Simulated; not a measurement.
# The (001) face of TaRu (slab Ta3Ru4): surface electronic structure

How far below the vacuum do the levels of the (001) face of TaRu (slab Ta3Ru4) lie, and where along the normal do they sit?

Calculated with an electronic-structure code; DFT, r2SCAN, plane-wave PAW, default files, scalar-relativistic, in the first sound run; inputs show where later runs differ.

## 1. Set-up

The structure is tetragonal, space group P4/mmm (No. 123). Conventional cell: a = 3.053 Å, b = 3.053 Å, c = 3.389 Å, α = 90.00°, β = 90.00°, γ = 90.00°. Ta has 8 Ru at 2.74 Å and 4 Ta at 3.05 Å nearest. Ru has 8 Ta at 2.74 Å and 4 Ru at 3.05 Å nearest. Farther neighbours are not listed.

## 2. The crystal that the slab is cut from

The crystal itself, as given and without relaxation, is the reference for what the surface changes.

Contents of input.yaml:

```yaml
crystal:
  lattice:
    - [3.053, 0.0, 0.0]
    - [0.0, 3.053, 0.0]
    - [0.0, 0.0, 3.389]
  atoms:
    - { symbol: Ta, position: [0.5, 0.5, 0.5] }
    - { symbol: Ru, position: [0.0, 0.0, 0.0] }
kpoints:
  mp_grid: { grid: [14, 14, 12] }
scf:
  occupations: { method: fermi_dirac, width: 0.05 }
  n_extra_bands: 12
hamiltonian:
  xc: r2scan
  pseudopotentials: { kind: paw }
output:
  forces: true
  stress: true
  efg: { contact_densities: true }
  dos:
    projected: true
    de: 0.05
    e_range: [-30, 12]
    nscf_kmesh: { grid: [18, 18, 16] }
```

The run is started by

```bash
dft run input.yaml --threads 4 --pin off --max-ram 12288MiB --backend cpu --events-out ev --progress --plain --runs-dir out
```

Numbers of over 12 decimals in the logs are rounded to 6 here.

Output:

```text
scf.n_extra_bands = 12 over 15 filled bands (N_el = 29.0): the run solves 27 bands
Ru, Ta: output.efg is read without spin–orbit coupling, which moves field gradients at and beside such atoms by some per cent and up to a factor of two; PAW files take it under magnetization.noncollinear and magnetization.spin_orbit
Engine: dft, aarch64-unknown-linux-gnu
Pseudopotentials: kind: paw
Pseudopotential: Ta, paw, valence charge 13, recommended cutoff 500 eV (meta_gga), Ta.paw
Pseudopotential: Ru, paw, valence charge 16, recommended cutoff 500 eV (meta_gga), Ru.paw
Functional definition: r2SCAN
  parameter k0 = 0.174
  parameter k1 = 0.065
  parameter a1 = 4.9479
  exchange = r2scan_x(k0 = k0, k1 = k1, a1 = a1)
  correlation = r2scan_c
Crystal: 2 atoms, lattice volume = 31.588 Å³
Basis set: ecut = 500 eV, 805 PW (Γ), exchange–correlation on 96×96×100 points (64 copies of the dense FFT grid, shifted against one another)
Bands: 27, of which v1, the nominal top of the filled ones, is band 15 counted from 1 (14 counted from 0)
Symmetry: 16 space group operations
Space group: P4/mmm (ITA 123), of the structure as read, at distance tolerance 3.2e-5 Å
k-points: 252 of 2352
Non-local potential: Ta, projectors of the file, l = 0: 3, l = 1: 2, l = 2: 2, l = 3: 1
Non-local potential: Ru, projectors of the file, l = 0: 3, l = 1: 2, l = 2: 2, l = 3: 1
PAW form: soft (Blöchl's): semilocal exchange-correlation on the pseudo side does not see the compensation charge
PAW frozen core: Ta, regenerated for the run's functional (the file was generated under x = pbe(κ = 0.804, μ = 0.219515), c = pbe(β = 0.066725))
PAW frozen core: Ru, regenerated for the run's functional (the file was generated under x = pbe(κ = 0.804, μ = 0.219515), c = pbe(β = 0.066725))
PAW one-centre angular grid: Ta, 590 points (default); XC on 160 Gauss nodes
PAW one-centre angular grid: Ru, 590 points (default); XC on 160 Gauss nodes
Initial density: superposition of atomic densities (neutral atoms: chi_scale 0, normalization atom), corrected by the library's trained network
Initial wavefunctions: pseudopotential atomic-orbital guess
Functional: x = r2scan, c = r2scan; τ floored in thin density (d = 2e-4 eV/Å³)
SCF iter   1: F=—  HF=-15835.717595 eV  |F-HF|=—  |Δ(HF+E_count)|=         —  Δρ=8.46e-3  dr2=1.09e-2  dr2_τ=3.18e-2  ethr=1.77e-3  ⟨swp⟩=5.7  Hψ=32777  notcnv=0  defer=355
preconditioner: auto → none  [metal: Δε(μ)=0.010 eV  Ē_g=13.879 eV  σ=0.050 eV  W_gap=0.05  n_scr=6 (ndim 8)  ℏωp=23.8 eV  f_vac=0.000  D(μ)=1.54/eV (n_scr^D=18)  sad-step TF]
SCF iter   2: F=—  HF=-15835.736861 eV  |F-HF|=—  |Δ(HF+E_count)|=   1.93e-2  Δρ=5.39e-3  dr2=5.94e-3  dr2_τ=3.31e-4  ethr=3.76e-5  ⟨swp⟩=2.0  Hψ=14266  notcnv=0  defer=1358
SCF iter   3: F=—  HF=-15835.744315 eV  |F-HF|=—  |Δ(HF+E_count)|=   7.45e-3  Δρ=1.00e-2  dr2=5.77e-2  dr2_τ=3.92e-3  ethr=2.05e-5  ⟨swp⟩=2.2  Hψ=9382  notcnv=0  defer=1358  recentre
SCF iter   4: F=—  HF=-15835.737316 eV  |F-HF|=—  |Δ(HF+E_count)|=   7.00e-3  Δρ=1.04e-3  dr2=4.26e-4  dr2_τ=3.95e-5  ethr=2.05e-5  ⟨swp⟩=2.1  Hψ=8707  notcnv=0  defer=1358
SCF iter   5: F=—  HF=-15835.737307 eV  |F-HF|=—  |Δ(HF+E_count)|=   9.03e-6  Δρ=4.73e-4  dr2=1.08e-4  dr2_τ=9.25e-6  ethr=1.47e-6  ⟨swp⟩=1.7  Hψ=6113  notcnv=0  defer=1358
SCF iter   6: F=—  HF=-15835.737309 eV  |F-HF|=—  |Δ(HF+E_count)|=   1.72e-6  Δρ=2.68e-4  dr2=3.67e-5  dr2_τ=7.82e-7  ethr=3.71e-7  ⟨swp⟩=1.0  Hψ=5446  notcnv=0  defer=1358
SCF iter   7: F=—  HF=-15835.737310 eV  |F-HF|=—  |Δ(HF+E_count)|=   8.80e-7  Δρ=1.11e-4  dr2=6.32e-6  dr2_τ=1.74e-7  ethr=1.27e-7  ⟨swp⟩=1.0  Hψ=5446  notcnv=0  defer=1358
SCF iter   8: F=—  HF=-15835.737309 eV  |F-HF|=—  |Δ(HF+E_count)|=   2.10e-7  Δρ=2.13e-5  dr2=2.01e-7  dr2_τ=8.18e-9  ethr=2.18e-8  ⟨swp⟩=1.0  Hψ=5449  notcnv=0  defer=1358
SCF iter   9: F=-15835.737309 eV  HF=-15835.737309 eV  |F-HF|=8.29e-10  |Δ(HF+E_count)|=   4.28e-9  Δρ=2.36e-6  dr2=1.84e-9  dr2_τ=9.73e-11  ethr=3.45e-10  ⟨swp⟩=8.8  Hψ=29112  notcnv=0
SCF 1 converged in 9 iterations: F = -15835.737309 eV  dr2 = 1.84e-9
  greatest PAW one-centre occupation: 0.998 electrons in one spin orbital (limit 2), on the Ta atom at site 0 (counted from 0), in its partial waves of l = 0
NSCF: frozen V_eff on 495 k-points
SCF converged after 9 iterations
Free energy (F): -15835.737309 eV
Harris-Foulkes:  -15835.737309 eV  (|F-HF|=8.29e-10)
Internal energy: -15835.723795 eV  (E = F + TS)
E sigma→0 (E₀):  -15835.730552 eV
Entropy (-TS):   -0.013514 eV (-6.757 meV/atom)
Fermi energy:    21.386144 eV
--- Per-component energies (eV) ---
  E_band       = -200.454764
  E_kinetic    = 880.990834
  E_local      = -1922.214655  (includes V_loc(G=0)·N_el)
  E_nonlocal   = 357.169689
  E_hartree    = 645.898640
  E_xc         = -388.962570
  E_vxc        = -489.417088  (∫ρ·V_xc dr)
  E_paw        = -11901.824522  (= ΣΔE_a)
  E_vpaw       = -348.827457  (= ΣTr[D̂ρ^β])
  E_aug_tail   = 0.000162  (compensation charges beyond the density's cutoff)
  E_vtau       = 30.046975  (kinetic-family band-sum trace: ∫τ·v_τ [+ j·A + Jᵃ·Aᵃ] dr)
  E_ewald      = -3505.714138
  E_core_change = -1.067236  (= ΣΔE_core)
  E_smearing   = -0.013514  (= −TS)
  E_closure    = 0.000000  (closes the sum)
  Σ components = -15835.737309   (vs F -15835.737309, Δ=0.00e0)
--- Forces (eV/Å), atoms counted from 1 ---
  atom   1  Ta     0.00000000    -0.00000000     0.00000000
  atom   2  Ru    -0.00000000     0.00000000     0.00000000
  max |Σ_I F_I| component: 3.16e-30 eV/Å
--- Stress (GPa, compression-positive) ---
       -1.613158       0.000000       0.000000
        0.000000      -1.613158       0.000000
        0.000000       0.000000      -0.689598
  P = ⅓ Tr σ = -1.3053 GPa (-13.053 kbar)
--- PAW observables at the nuclei: V_zz in 10²¹ V/m², potentials from the cell's mean, atoms counted from 1 ---
  atom   1  Ta V_zz =    +1.929166   η = 0.0000   by run symmetry: allowed
            electrostatic potential = -14501.342289 V   contact ρ = 8150797.614926 e/Å³
  atom   2  Ru V_zz =    +1.859480   η = 0.0000   by run symmetry: allowed
            electrostatic potential = -6805.218971 V   contact ρ = 718999.462274 e/Å³
--- Band table (eV; the first three rows and the last of 252) ---
  k-point 0: bands = [... 11 lower, 18.8675, 18.8675, 19.7296, 21.9187, 23.3276, 25.8969, 25.9511, 25.9511, ... 8 higher]
  k-point 1: bands = [... 11 lower, 18.8870, 18.8870, 19.7666, 21.7470, 23.3055, 25.5560, 25.5560, 25.8169, ... 8 higher]
  k-point 2: bands = [... 11 lower, 18.9473, 18.9473, 19.8716, 21.2741, 23.2014, 24.7005, 24.7005, 25.5962, ... 8 higher]
  k-point 251: bands = [... 11 lower, 18.0246, 18.6576, 18.6576, 21.0693, 21.7915, 25.4289, 26.7372, 29.4772, ... 8 higher]
```

Wall time 12 s (4 threads of Arm Neoverse V2, shared host); peak memory 0.59 GiB; 45 s of CPU time.

The column dr2 measures how far the density is from self-consistency, as an energy; F and HF (Harris–Foulkes) agree once it is small.

Numbers from this step:

```yaml
free_energy: -15835.7373 eV
energy_at_zero_smearing: -15835.7306 eV
smearing_term_ts: 0.01351 eV
fermi_energy: 21.39 eV
symmetry_operations: 16
pressure: -1.305 GPa
zero_of_energy: Fermi level
share_of_occupied_states_in_no_projected_shell: 0.0186 of the occupied states in the window
dos_at_the_fermi_level: 1.869 states/eV/cell
```

This run's widths, added to any smearing of the DOS itself: Gaussian 0.1 eV, Lorentzian 0.1 eV plus 0.03 an eV of depth. Table of intensity by binding energy, zero at the Fermi level; values in % of the maximum within 13 eV:

```
binding energy (eV)  21.2 eV  60 eV  100 eV  1486.7 eV  5414.7 eV
                 -1    0.983  0.924    1.11      0.959       1.11
                  0     30.0   25.2    38.5       27.2       36.3
                  1     18.0   16.2    21.7       17.2       21.7
                  2     54.3   53.3    57.7       54.6       59.3
                  3     88.6   90.3    87.3       90.2       88.6
                  4     80.9   81.3    80.2       81.2       79.8
                  5     70.2   66.3    80.4       69.1       80.7
                  6     31.1   29.3    40.1       32.6       46.2
                  7     3.66   3.58    7.21       5.01       10.7
                  8     1.20   1.25    3.15       2.06       5.26
                  9    0.592  0.606    1.22      0.861       1.87
                 10    0.377  0.367   0.489      0.410      0.581
```

Recipe: projected DOS times atomic cross section and asymmetry factor (unpolarised light, 90° from the beam), occupied states only, Fermi edge at 300 K, a Lorentzian width of 0.1 eV growing by 0.03 eV per eV of binding energy, and a resolution of 0.1 eV. The files freeze Ta 4f, so the spectra stop above those lines. Curves are cut 10 eV under the photon energy, above any shell that the free atom's threshold puts out of reach, or at the lower edge of the window: 10.7 eV at 21.2 eV, 10.7 eV at 60 eV, 10.7 eV at 100 eV, 10.7 eV at 1486.7 eV and 10.7 eV at 5414.7 eV. Matrix elements of the solid and inelastic losses aren't modelled, nor non-dipole terms, which matter above 3 keV.

How the area divides among the shells (%):

```
shell  21.2 eV  60 eV  100 eV  1486.7 eV  5414.7 eV
Ta 6s      0.0    0.2     2.0        1.5        6.2
Ta 5d     43.0   27.2    64.0       32.3       53.5
Ru 5s      0.0    0.3     3.4        1.5        4.9
Ru 4d     56.7   72.2    30.4       64.6       34.7
```

At the Fermi level the DOS is 1.87 states/eV a cell, and on the broadened curves Ta 5d holds 52 % of the total there.

## 3. Relaxation

System of this step: Ta3Ru4. The cell holds 7 atoms: 4 Ru and 3 Ta. Cell: a = 3.053 Å, b = 3.053 Å, c = 24.167 Å, α = 90.0°, β = 90.0°, γ = 90.0°. It derives from TaRu. How the cell was made: not stoichiometric; both faces alike. Regions: L1, 1 atom (1 Ru); L2, 1 atom (1 Ta); L3, 1 atom (1 Ru); mid, 1 atom (1 Ta); rest, 3 atoms (2 Ru and 1 Ta). Vacuum lies along c.

The cut or typed positions aren't at rest, and spectra shift with geometry, so the relaxation comes first. 3 atoms are held to stand for the bulk.

Contents of input.yaml:

```yaml
crystal:
  lattice:
    - [3.053, 0.0, 0.0]
    - [0.0, 3.053, 0.0]
    - [0.0, 0.0, 24.167]
  atoms:
    - { symbol: Ru, position: [1.0, 1.0, 0.710348823] }
    - { symbol: Ta, position: [0.5, 0.5, 0.640232549] }
    - { symbol: Ru, position: [1.0, 1.0, 0.570116274] }
    - { symbol: Ta, position: [0.5, 0.5, 0.5] }
    - { symbol: Ru, position: [1.0, 1.0, 0.429883726] }
    - { symbol: Ta, position: [0.5, 0.5, 0.359767451] }
    - { symbol: Ru, position: [1.0, 1.0, 0.289651177] }
kpoints:
  mp_grid: { grid: [10, 10, 1] }
scf:
  occupations: { method: fermi_dirac, width: 0.05 }
  n_extra_bands: 8
hamiltonian:
  xc: r2scan
  pseudopotentials: { kind: paw }
output:
  forces: true
  write_potential: true
  volumetric_format: []
relax:
  f_tol: 0.03
  max_steps: 45
  constraints: [{ sites: [2, 3, 4] }]
```

Output:

```text
[...]
Crystal: 7 atoms, lattice volume = 225.256 Å³
Basis set: ecut = 500 eV, 5777 PW (Γ), exchange–correlation on 96×96×720 points (64 copies of the dense FFT grid, shifted against one another)
Bands: 60, of which v1, the nominal top of the filled ones, is band 52 counted from 1 (51 counted from 0)
Symmetry: 16 space group operations
[...]
k-points: 21 of 100
[...]
SCF iter   1: F=—  HF=-53394.496248 eV  |F-HF|=—  |Δ(HF+E_count)|=         —  Δρ=1.26e-2  dr2=3.01e0  dr2_τ=1.15e-1  ethr=1.77e-3  ⟨swp⟩=8.8  Hψ=5595  notcnv=0
[...]
SCF iter   6: F=-53394.511125 eV  HF=-53394.511144 eV  |F-HF|=1.86e-5  |Δ(HF+E_count)|=   2.90e-6  Δρ=4.97e-5  dr2=2.21e-5  dr2_τ=6.97e-7  ethr=2.18e-8  ⟨swp⟩=14.6  Hψ=14146  notcnv=0
SCF 1 converged in 6 iterations: F = -53394.511125 eV  dr2 = 2.21e-5
  Residual-converged pass: ⟨swp⟩=1.1  Hψ=1346  notcnv=0  max |occ|·‖R‖ = 7.0e-9 eV (tolerance 1.0e-8 eV)  dr2=2.21e-5  dr2_τ=6.97e-7  dr2_onsite=2.38e-7  max |Δocc| = 2.1e-10
[...]
relax step   1: F+E_penalty+E_count = -53394.51112534 eV  Δ(F+E_penalty+E_count) = +0.000e0 eV  max|allowed force component| = 2.542e0 eV/Å  Δτ_max = 0.0000 Å  (6 SCF iters, dr2 threshold 2.25e-5 eV, accepted)
[...]
SCF iter   1: F=—  HF=-53393.954662 eV  |F-HF|=—  |Δ(HF+E_count)|=         —  Δρ=2.26e-2  dr2=3.37e0  dr2_τ=1.26e1  ethr=3.10e-3  ⟨swp⟩=6.4  Hψ=3957  notcnv=0  defer=1
[...]
SCF iter   8: F=-53395.358235 eV  HF=-53395.358260 eV  |F-HF|=2.57e-5  |Δ(HF+E_count)|=   9.59e-6  Δρ=5.72e-5  dr2=2.99e-5  dr2_τ=4.34e-7  ethr=9.71e-8  ⟨swp⟩=13.5  Hψ=12863  notcnv=0
SCF 2 converged in 8 iterations: F = -53395.358235 eV  dr2 = 2.99e-5
[...]
relax step   2: F+E_penalty+E_count = -53395.35823451 eV  Δ(F+E_penalty+E_count) = -8.471e-1 eV  max|allowed force component| = 6.190e-1 eV/Å  Δτ_max = 0.1948 Å  (8 SCF iters, dr2 threshold 1.00e-4 eV, accepted)
SCF iter   1: F=—  HF=-53393.907346 eV  |F-HF|=—  |Δ(HF+E_count)|=         —  Δρ=3.03e-2  dr2=1.18e1  dr2_τ=1.38e1  ethr=3.10e-3  ⟨swp⟩=6.2  Hψ=4092  notcnv=0
[...]
SCF iter   9: F=-53395.478765 eV  HF=-53395.478768 eV  |F-HF|=2.67e-6  |Δ(HF+E_count)|=   3.49e-6  Δρ=2.10e-5  dr2=3.35e-6  dr2_τ=7.34e-8  ethr=2.32e-8  ⟨swp⟩=13.2  Hψ=12887  notcnv=0
SCF 3 converged in 9 iterations: F = -53395.478765 eV  dr2 = 3.35e-6
relax step   3: F+E_penalty+E_count = -53395.47876538 eV  Δ(F+E_penalty+E_count) = -1.205e-1 eV  max|allowed force component| = 2.819e-1 eV/Å  Δτ_max = 0.1924 Å  (9 SCF iters, dr2 threshold 2.39e-5 eV, accepted)
[...]
relax step   4: F+E_penalty+E_count = -53395.48819085 eV  Δ(F+E_penalty+E_count) = -9.425e-3 eV  max|allowed force component| = 1.818e-2 eV/Å  Δτ_max = 0.0380 Å  (8 SCF iters, dr2 threshold 4.97e-6 eV, accepted)
[...]
SCF iter   4: F=-53395.488193 eV  HF=-53395.488194 eV  |F-HF|=4.01e-8  |Δ(HF+E_count)|=   4.35e-8  Δρ=4.09e-6  dr2=6.59e-8  dr2_τ=1.96e-9  ethr=9.71e-11  ⟨swp⟩=12.4  Hψ=10317  notcnv=0
SCF 5 converged in 4 iterations: F = -53395.488193 eV  dr2 = 6.59e-8
relax step   5: F+E_penalty+E_count = -53395.48819347 eV  Δ(F+E_penalty+E_count) = -2.628e-6 eV  max|allowed force component| = 1.906e-2 eV/Å  Δτ_max = 0.0000 Å  (4 SCF iters, accepted)
NSCF: frozen V_eff on 21 k-points
the band table was solved once a step of the walk had ended and its energy, with any forces and stress, was formed, with the checks that follow a solve (5886 applications of the Hamiltonian). They found nothing against the state; the energy, forces and stress were not computed again (output.eigenvalues in the input reference)
[...]
SCF iter   2: F=-53395.488194 eV  HF=-53395.488194 eV  |F-HF|=4.33e-9  |Δ(HF+E_count)|=   1.18e-8  Δρ=2.39e-6  dr2=2.59e-8  dr2_τ=2.50e-9  ethr=6.40e-11  ⟨swp⟩=11.5  Hψ=9867  notcnv=0
SCF 6 converged in 2 iterations: F = -53395.488194 eV  dr2 = 2.59e-8
[...]
WARN: The output density's exchange-correlation potential varies sharply where the density is thin. Do not read a vacuum level from v_tot or v_xc, or from such a field of the output density. On a cell that repeats whose density bears no net charge and no dipole along the vacuum's axis use v_es (v_loc + v_h of the components); under efield.dipole_correction with no amplitude use v_es + v_field, which holds any externa [...]
SCF converged after 2 iterations
Free energy (F): -53395.488194 eV
[...]
Internal energy: -53395.428324 eV  (E = F + TS)
E sigma→0 (E₀):  -53395.458259 eV
Entropy (-TS):   -0.059870 eV (-8.553 meV/atom)
Fermi energy:    8.193707 eV
[...]
--- Forces (eV/Å), atoms counted from 1 ---
  atom   1  Ru     0.00000000     0.00000000    -0.01898554
  atom   2  Ta    -0.00000000     0.00000000    -0.00384779
  atom   3  Ru     0.00000000     0.00000000     0.10746984
  atom   4  Ta     0.00000000     0.00000000     0.00000000
  atom   5  Ru     0.00000000    -0.00000000    -0.10746984
  atom   6  Ta    -0.00000000     0.00000000     0.00384779
  atom   7  Ru     0.00000000    -0.00000000     0.01898554
  max |Σ_I F_I| component: 1.04e-17 eV/Å
--- Band table (eV; the first three rows and the last of 21) ---
  k-point 0: bands = [... 48 lower, 6.7750, 6.9862, 7.1557, 7.3577, 7.8008, 7.8654, 8.6953, 9.1437, ... 4 higher]
  k-point 1: bands = [... 48 lower, 6.8320, 7.0089, 7.0883, 7.4138, 8.0012, 8.1663, 8.6899, 8.9224, ... 4 higher]
  k-point 2: bands = [... 48 lower, 6.6289, 6.8836, 6.9921, 8.0316, 8.0538, 8.6064, 8.8621, 8.9339, ... 4 higher]
  k-point 20: bands = [... 48 lower, 8.5810, 8.5908, 8.6013, 8.8201, 9.1111, 9.1112, 9.2561, 10.0753, ... 4 higher]
--- Relaxed structure (5 steps of the walk, 5 accepted, 0 SCFs on fresh bases) ---
  F+E_penalty+E_count = -53395.48819347 eV   max|allowed force component| = 1.906e-2 eV/Å
  atoms:
    - { symbol: Ru, position: [1.000000, 1.000000, 0.695829] }
    - { symbol: Ta, position: [0.500000, 0.500000, 0.640237] }
    - { symbol: Ru, position: [1.000000, 1.000000, 0.570116] }
    - { symbol: Ta, position: [0.500000, 0.500000, 0.500000] }
    - { symbol: Ru, position: [1.000000, 1.000000, 0.429883726] }
    - { symbol: Ta, position: [0.500000, 0.500000, 0.359763] }
    - { symbol: Ru, position: [1.000000, 1.000000, 0.304171] }
```

Elapsed: 38 s, on 4 threads; peak memory 1.3 GiB; 2.5 min of CPU time.

Step by step:

```
step  energy less that of the first step (eV)  largest force component (eV/Å)
   1                                   0.0000                          2.5420
   2                                  -0.8471                          0.6190
   3                                  -0.9676                          0.2819
   4                                  -0.9771                          0.0182
   5                                  -0.9771                          0.0191
```

The run keeps the 16 symmetry operations that it works with, so distortions that break them were not tested.

The atoms that moved most (Å):

```
atom     dx     dy      dz  length
 Ru1  0.000  0.000  -0.351   0.351
 Ru7  0.000  0.000   0.351   0.351
```

This step gave:

* free energy: -53395.4882 eV
* energy at zero smearing: -53395.4583 eV
* smearing term TS: 0.05987 eV
* Fermi energy: 8.194 eV
* work function, upper face: 4.232 eV
* work function, lower face: 4.232 eV

The relaxation ends 140 meV an atom lower, with a largest force component of 0.019 eV/Å on the free atoms.

[end of part 1 of 4]

[Logs are printed without paths, hosts, clocks, repeated set-up lines and the standing remarks that a program may print on its own settings, such as how far it seeks lower states.]

[Hosts, paths, dates, database ids (printed as entryN), source tags and the programs' standing remarks are cut or masked in the printed files.]

[Maps of the electrostatic potential energy from the program leave out the sawtooth potential of an applied field or a dipole correction, so their vacuum need not be flat; work functions include it.]
